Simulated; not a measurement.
# MgO (Fm-3m):Bi_Mg, thermodynamic levels from a 54-atom cell

Aim: at which Fermi levels does Bi_Mg in MgO (Fm-3m) change its charge? The model is a cell of 54 host atoms with 1 Mg taken out and 1 Bi put in.

Program: an electronic-structure code. Level of theory: place-levels on r2SCAN runs: charge-transition levels and formation energies with image-charge correction and potential alignment at the atomic sites; PAW set soft_1. Results are calculated unless marked as measured.

**Measured values to reproduce.**

“Electronic structure of alkaline earth and post-transition metal oxides” (2009, arxiv:0908.1581) quotes from earlier work for MgO, rocksalt (bulk crystal): band gap (literature experimental gap) 7.83 eV [Literature value based on experiment; other listed experimental values range from 7.7 to …].

**1. The structure**

The cell holds 54 atoms: 26 Mg, 27 O and 1 Bi. Cell: a = 8.925 Å, b = 8.925 Å, c = 8.925 Å, α = 60.0°, β = 60.0°, γ = 60.0°. It derives from MgO (space group Fm-3m). Nearest the centre at fractional (0.667, 0.667, 0.333): Bi51 at 0.00 Å, O28 at 2.10 Å, O44 at 2.10 Å, O32 at 2.10 Å, O34 at 2.10 Å, O46 at 2.10 Å, O50 at 2.10 Å, Mg9 at 2.98 Å.

The host's dielectric constants go in as inputs: 3.24 for the electrons alone, 10.37 with the ions, from a response run on this crystal (DFPT, PBEsol) at that run's own cell.

The cell's shortest repeat is 8.9 Å.

**2. Charge states**

Levels follow from differences of total energies between charge states, each relaxed by itself.

Random displacements of about 0.05 Å break the site symmetry at the start, so that the relaxation can reach a distorted minimum if there is one. Forces are taken at one point at (¼, ¼, ¼). The cell holds 1 electron more than the neutral one, with a uniform background that keeps it neutral on the whole.

The sampling was tested on the host first: at the k-points planned (1x1x1 shifted 0.25 0.25 0.25) its energy lies 0.020 eV an atom from the dense-mesh value, under the bound of 0.02 eV set for this test; that bounds the host's error, not the defect's.

One of the inputs; charge, spin and start change from state to state.

qm1.relax/input.yaml

```yaml
crystal:
  lattice:
    - [0.0, 6.31124291, 6.31124291]
    - [6.31124291, 0.0, 6.31124291]
    - [6.31124291, 6.31124291, 0.0]
  atoms:
    - { symbol: Mg, position: [0.0, 0.0, 0.0] }
    - { symbol: O, position: [0.16666667, 0.16666667, 0.16666667] }
[... 6 atom lines left out ...]
    - { symbol: Mg, position: [0.0, 0.33333333, 0.33333333] }
[... 3 atom lines left out ...]
    - { symbol: Mg, position: [0.0, 0.66666667, 0.0] }
[... 1 atom line left out ...]
    - { symbol: Mg, position: [0.0, 0.66666667, 0.33333333] }
[... 5 atom lines left out ...]
    - { symbol: Mg, position: [0.33333333, 0.0, 0.33333333] }
[... 6 atom lines left out ...]
    - { symbol: O, position: [0.5, 0.5, 0.5] }
[... 1 atom line left out ...]
    - { symbol: O, position: [0.5, 0.5, 0.83333333] }
[... 1 atom line left out ...]
    - { symbol: O, position: [0.5, 0.83333333, 0.16666667] }
    - { symbol: Mg, position: [0.33333333, 0.66666667, 0.33333333] }
    - { symbol: O, position: [0.5, 0.83333333, 0.5] }
    - { symbol: Mg, position: [0.33333333, 0.66666667, 0.66666667] }
[... 1 atom line left out ...]
    - { symbol: Mg, position: [0.66666667, 0.0, 0.0] }
[... 1 atom line left out ...]
    - { symbol: Mg, position: [0.66666667, 0.0, 0.33333333] }
[... 4 atom lines left out ...]
    - { symbol: O, position: [0.83333333, 0.5, 0.16666667] }
    - { symbol: Mg, position: [0.66666667, 0.33333333, 0.33333333] }
    - { symbol: O, position: [0.83333333, 0.5, 0.5] }
    - { symbol: Mg, position: [0.66666667, 0.33333333, 0.66666667] }
[... 1 atom line left out ...]
    - { symbol: Mg, position: [0.66666667, 0.66666667, 0.0] }
    - { symbol: O, position: [0.83333333, 0.83333333, 0.16666667] }
    - { symbol: Bi, position: [0.66666667, 0.66666667, 0.33333333] }
[... 1 atom line left out ...]
    - { symbol: Mg, position: [0.66666667, 0.66666667, 0.66666667] }
    - { symbol: O, position: [0.83333333, 0.83333333, 0.83333333] }
  host:
    repeats: [3, 3, 3]
    atoms:
      - { symbol: Mg, position: [0.0, 0.0, 0.0] }
      - { symbol: O, position: [0.5, 0.5, 0.5] }
total_charge: -1
basis:
  ecutwfc: 500
  xc_grid: 2
hamiltonian:
  xc: r2scan
  pseudopotentials: { kind: paw, paw: { folder: soft_1 } }
kpoints:
  mp_grid: { grid: [1, 1, 1], shift: [0.25, 0.25, 0.25] }
scf:
  occupations: { method: fixed }
  max_iter: 100
output:
  forces: true
  charged_corrections:
    epsilon: 3.24
    static_epsilon: 10.37
    defect_position: [0.666667, 0.666667, 0.333333]
relax:
  f_tol: 0.02
  max_steps: 80
  random_displacement: { amplitude: 0.05, seed: 8196 }
checkpoint:
  write: "../qm1.relax.run"
  compress: false
  write_wavefunctions: true
  write_every: 100000
```

On the command line:

```sh
dft run input.yaml --threads 4 --pin off --max-ram 7536MiB --backend cpu --events-out ev --progress --plain --runs-dir out
```

Defect states can disperse in a cell of this size, so the energy is taken again at a 2×2×2 shifted mesh, on the relaxed structure.

The run of this state that the levels use, under r2SCAN:

qm1.point/input.yaml

```yaml
crystal:
  checkpoint: "../qm1.relax.run"
  host: checkpoint
total_charge: -1
basis:
  ecutwfc: 500
  xc_grid: 2
hamiltonian:
  xc: r2scan
  pseudopotentials: { kind: paw, paw: { folder: soft_1 } }
kpoints:
  mp_grid: { grid: [2, 2, 2], shift: [0.5, 0.5, 0.5] }
scf:
  occupations: { method: fermi_dirac, width: 0.01 }
  max_iter: 100
output:
  forces: true
  eigenvalues: true
  charged_corrections:
    epsilon: 3.24
    static_epsilon: 10.37
    defect_position: [0.666667, 0.666667, 0.333333]
  eigenstates: { localisation: true }
  populations: true
  band_densities: [{ bands: [v1, v1] }, { bands: [c1, c1] }]
  write_density: true
  write_potential: true
  volumetric_format: npy
checkpoint:
  read: "../qm1.relax.run"
  write: "../qm1.point.run"
  compress: false
  write_wavefunctions: false
  write_every: 100000
```

Relaxations under r2SCAN at one point at (¼, ¼, ¼); times on 4 threads of Arm Neoverse V1, shared host:

```
charge  moment (μB)  occupations    outcome  steps  largest displacement against the far atoms (Å)     time
    −1            0        fixed  converged      8                                            0.33  1.8 min
     0            1        fixed  converged      7                                            0.24  3.6 min
    +1            0        fixed  converged      4                                            0.15     60 s
```

Single points under r2SCAN at a 2×2×2 shifted mesh; times on 4 threads of Arm Neoverse V1, shared host:

```
charge  moment (μB)  occupations    outcome     time
    −1            0  fermi-dirac  converged     71 s
     0            1  fermi-dirac  converged  2.7 min
    +1            0  fermi-dirac  converged     70 s
```

Distances (Å) from Bi51 to the nearest atoms after relaxation with r2SCAN:

```
charge  moment (μB)      1.      2.      3.      4.      5.      6.
    −1            0  O 2.36  O 2.36  O 2.37  O 2.37  O 2.37  O 2.38
     0            1  O 2.31  O 2.31  O 2.31  O 2.32  O 2.32  O 2.32
    +1            0  O 2.25  O 2.25  O 2.25  O 2.25  O 2.25  O 2.25
```

**3. Levels against the band edges, r2SCAN**

A charged cell interacts with its images and the background, and its potential has another zero than the host's. place-levels removes the first by a point-charge model, screened by the static dielectric constant since the ions have relaxed around the charge, and the second by comparing potentials at atoms far from the defect.

The host is a run of the defect-free crystal in the same cutoffs, grids and k-points, so that basis and sampling errors cancel in part in the differences. The host is run in a cell of 2 atoms on a matching mesh. Its band edges are searched through the zone by a band path, so the gap is smaller than, or equal to, that on the mesh. Chemical potentials are energies per atom of Mg (hcp) and Bi (A7 rhombohedral), run with the same functional and cutoff.

levels.point.yaml

```yaml
host:
  run: host.point.run
states: [qm1.point.run, q0_M1.point.run, qp1.point.run]
geometry_from:
  qm1.point.run: qm1.relax.run
  q0_M1.point.run: q0_M1.relax.run
  qp1.point.run: qp1.relax.run
chemical_potentials:
  Mg:
    energy: -1926.407918
    dataset: "<sha256 of the dataset>"
  Bi:
    energy: -12413.333252
    dataset: "<sha256 of the dataset>"
epsilon: 3.24
static_epsilon: 10.37
vertical:
  - { from: qm1.point.run, to: qm1.point_neutral.run }
  - { from: qp1.point.run, to: qp1.point_neutral.run }
```

On the command line:

```sh
dft place-levels levels.point.yaml -- --threads 4 --pin off --max-ram 7536MiB
```

Numbers of over 12 decimals in the logs are rounded to 6 here.

The program printed:

```text
[... repeated set-up lines and file paths are left out, and long positions are rounded to six places ...]
(+1/0) 5.370 eV above the valence edge, 0.307 eV under the conduction edge
(0/-1) 5.861 eV above the valence edge, in the conduction band
formation energy of charge +1: +4.987 eV with the Fermi level at the valence edge
formation energy of charge 0: +10.358 eV with the Fermi level at the valence edge
formation energy of charge -1: +16.219 eV with the Fermi level at the valence edge
vertical -1 to 0: no energy, since no alignment is typed
  the change from vertical[0].from (qm1.point.run) to vertical[0].to (qm1.point_neutral.run): by its potential at epsilon 3.24 it stands at 0.668 0.667 0.334, with an rms radius of about 1.7 Å (1.0 1.0 1.0 Å across the planes of the cell's vectors); [...]
vertical +1 to 0: no energy, since no alignment is typed
  the change from vertical[1].from (qp1.point.run) to vertical[1].to (qp1.point_neutral.run): by its potential at epsilon 3.24 it stands at 0.666 0.667 0.334, with an rms radius of about 2.7 Å (1.5 1.5 1.5 Å across the planes of the cell's vectors); [...]
  edges by r2scan, gap 5.678 eV; the host is sampled to repeats of 17.85 Å
  the defect's cells are sampled to repeats of 17.85 Å, like sampling
  charge +1: -77944.3319 eV with its correction of +0.831 eV, at epsilon 10.37, aligned at sites: +0.5786 eV, mean over 21 atomic sites at or beyond 4.46 Å from the defect at [0.6667, 0.6667, 0.3333], with -0.000000 for the charge's moments and without [...]
  charge 0: +0.000 eV for its dipole among its images, +0.000 omitted
  charge -1: -77917.7312 eV with its correction of -0.314 eV, at epsilon 10.37, aligned at sites: +0.5666 eV, mean over 21 atomic sites at or beyond 4.46 Å from the defect at [0.6667, 0.6667, 0.3333], with +0.000000 for the charge's moments and without [...]
  of states[2] (qp1.point.run): it parts from the run at its places by a charge that spreads by about 1.5 Å along one vector (1.3 Å or more is wide), by its potential at epsilon 3.24, taken for that of held ions (one typed too small widens it), where the cell [...]
  of states[1] (q0_M1.point.run): its alignment with the host at atomic sites is doubtful: the cell is too small to show whether the defect's potential has decayed: take a larger one; stability_check_not_made
  of states[0] (qm1.point.run): its alignment with the host at atomic sites is doubtful: the cell is too small to show whether the defect's potential has decayed: take a larger one
  of vertical[0].to (qm1.point_neutral.run): stability_check_not_made
  of vertical[1].from (qp1.point.run): it parts from the run at its places by a charge that spreads by about 1.5 Å along one vector (1.3 Å or more is wide), by its potential at epsilon 3.24, taken for that of held ions (one typed too small widens it), where [...]
  of vertical[1].to (qp1.point_neutral.run): its moments are held at its close (magnetization.spin_locking), by a field of 0.089 eV a Bohr magneton, and its energy and levels are of the state that this holds: a run that lets them go can end lower; [...]
```

Run time: 0.32 s. Hardware: 4 threads of Arm Neoverse V1, shared host.

Levels between the charges placed, in eV above the valence top:

```
        gap (eV)  (+1/0)  (0/−1)
r2SCAN      5.68    5.37    5.86
```

Corrections by state:

```
charge  moment (μB)  image terms and alignment (eV)  band filling (eV)  ε used  over the lowest of its charge, as the program ranks them, band filling apart (eV)
    +1          0.0                           0.831                  -   10.37                                                                              0.000
     0          1.0                           0.000                  -       -                                                                              0.000
    −1          0.0                          -0.314                  -   10.37                                                                              0.000
```

The charged structures listed were also run neutral, and place-levels reads from each pair, by the potential or the spins, how wide the charge is by which they differ; that can be the carrier of either run.

```
charge  rms radius (Å)  spread where it is widest against the cell (Å)  wide from (Å)  reading
    +1             2.7                                            1.55           1.26     wide
    −1             1.7                                            0.98           1.26   narrow
```

The neutral runs of these pairs need not share the spin of the lowest neutral state, and very wide values only mean spread over the cell.

From the program's caveats on the states, each cut to its opening words:

- charge +1: it parts from the run at its places by a charge that spreads by about 1.5 Å along one vector (1.3 Å or more is wide), by its potential at epsilon 3.24, taken [...]
- charge +1, 0 (1 μB), −1: its alignment with the host at atomic sites is doubtful: the cell is too small to show whether the defect's potential has decayed: take a larger one
- charge 0 (1 μB): flagged: stability check not made

The host's formation energy from the elements is -2.963 eV per atom; it sets how far the chemical potentials can move.

Limit set by the element alone; other compounds of these elements are not counted. Chemical potentials from the elements' reference states: Mg 0.00 eV, O -5.93 eV, Bi 0.00 eV. Formation energy by charge state (Mg-rich; gap 5.68 eV):

```
charge  at valence top (eV)  at conduction bottom (eV)  correction included (eV)
    +1                 4.99                      10.67                      0.83
     0                10.36                      10.36                      0.00
    −1                16.22                      10.54                     -0.31
```

Fermi level (eV), lowest formation energy (eV) and a bar from the least value:
```
     0.00       4.99 
     0.52       5.50 ###
     1.03       6.02 ######
     1.55       6.53 #########
     2.06       7.05 ############
     2.58       7.57 ##############
     3.10       8.09 #################
     3.61       8.60 ####################
     4.13       9.12 #######################
     4.65       9.63 ##########################
     5.16      10.15 #############################
     5.68      10.36 ##############################
```

Limit set by the element alone; other compounds of these elements are not counted. Chemical potentials from the elements' reference states: O 0.00 eV, Mg -5.93 eV, Bi 0.00 eV. Formation energy by charge state (O-rich; gap 5.68 eV):

```
charge  at valence top (eV)  at conduction bottom (eV)  correction included (eV)
    +1                -0.94                       4.74                      0.83
     0                 4.43                       4.43                      0.00
    −1                10.29                       4.62                     -0.31
```

```csv
Fermi level (eV),lowest formation energy (eV)
0.00,-0.94
0.52,-0.42
1.03,0.09
1.55,0.61
2.06,1.13
2.58,1.64
3.10,2.16
3.61,2.68
4.13,3.19
4.65,3.71
5.16,4.22
5.68,4.43
```

**4. Effect of the sampling**

The relaxations' own energies give the levels at their sampling, for comparison.

levels.relax_mesh.yaml

```yaml
host:
  run: host.relax.run
states: [qm1.relax.run, q0_M1.relax.run, qp1.relax.run]
chemical_potentials:
  Mg:
    energy: -1926.407918
    dataset: "<sha256 of the dataset>"
  Bi:
    energy: -12413.333252
    dataset: "<sha256 of the dataset>"
```

On the command line:

```sh
dft place-levels levels.relax_mesh.yaml -- --threads 4 --pin off --max-ram 7536MiB
```

The program printed:

```text
(+1/0) 5.202 eV above the valence edge, 0.457 eV under the conduction edge
(0/-1) 5.679 eV above the valence edge, in the conduction band
formation energy of charge +1: +4.976 eV with the Fermi level at the valence edge
formation energy of charge 0: +10.178 eV with the Fermi level at the valence edge
formation energy of charge -1: +15.857 eV with the Fermi level at the valence edge
  edges by r2scan, gap 5.659 eV; the host is sampled to repeats of 8.93 Å
[... the lines on each state left out ...]
```

Elapsed: 0.11 s, on 4 threads.

Levels between neighbouring charges, in eV above the valence top:

```
                        gap (eV)  (+1/0)  (0/−1)
one point at (¼, ¼, ¼)      5.66    5.20    5.68
  a 2×2×2 shifted mesh      5.68    5.37    5.86
```

Going from one point at (¼, ¼, ¼) to a 2×2×2 shifted mesh moves the levels that carry no band-filling term by up to 0.18 eV and formation energies against the elements by up to 0.36 eV.

**5. Summary of results**

- gap of the host: 5.68 eV (r2SCAN)
- level (plus 1/0): 5.37 eV above the valence top
- level (0/minus 1): 5.86 eV above the valence top, past the conduction bottom
- lowest of the charges placed, just above the valence top (0.02 eV): +1
- lowest of the charges placed, just below the conduction bottom (0.02 eV): 0
- lowest formation energy at mid-gap of the charges run, Mg-rich: 7.83 eV
- lowest formation energy at mid-gap of the charges run, O-rich: 1.90 eV

What this shows: Of the charges placed (−1, 0 and +1), the lowest changes at 5.37 eV (+1/0) above the valence top, in a gap of 5.68 eV. (+1/0) lies nearer to a band edge than the share of the finite-size correction in it (0.83 eV), and that correction holds for a localised charge alone. Charges above +1 were not placed, so these runs say nothing of levels that involve them. States placed: +1 at 0 μB; 0 at 1 μB; −1 at 0 μB. Other spin states or structures, where not listed, weren't placed. Bi is taken at its element; compounds, which aren't counted here, bound the chemical potentials and would shift these formation energies. Going from one point at (¼, ¼, ¼) to a 2×2×2 shifted mesh moves the levels that carry no band-filling term by up to 0.18 eV and formation energies against the elements by up to 0.36 eV. The program doubts the alignment of potentials for at least one state, a sign that the cell is small. Limits: the images are only 8.9 Å apart; r2SCAN makes the gap too small and tends to spread out bound carriers; where a gas molecule sets a chemical potential or the host's formation energy, its binding is uncorrected; spin–orbit coupling, which can matter with heavy atoms, is left out; force components of up to 0.17 eV/Å remain in a run at the final settings.

Comparison with the measured values:

| quantity | measured | r2SCAN |
| --- | --- | --- |
| band gap (least gap of the host) (eV) | 7.83 | 5.68 (-2.15 eV) |

Measured values from arxiv:0908.1581 (2009).

**Verdict.** The band gap is off by -2.15 eV: a clear miss. Local and semilocal functionals usually give gaps below the measured ones. Zero-point and thermal motion shift the measured gap.

[Logs are printed without paths, hosts, clocks, repeated set-up lines and the standing remarks that a program may print on its own settings, such as how far it seeks lower states.]

[Hosts, paths, dates, database ids (printed as entryN), source tags and the programs' standing remarks are cut or masked in the printed files.]

[Where a table of states has a column of steps, it counts the stored structures, which are thinned; the runs took as many ionic steps or more.]

[A defect's name tells the site on which it was built; relaxed atoms can leave that site.]

[For some hosts the program warned that the k-mesh of the response run may be too coarse for force constants and the static dielectric constant; such warnings are not shown here.]
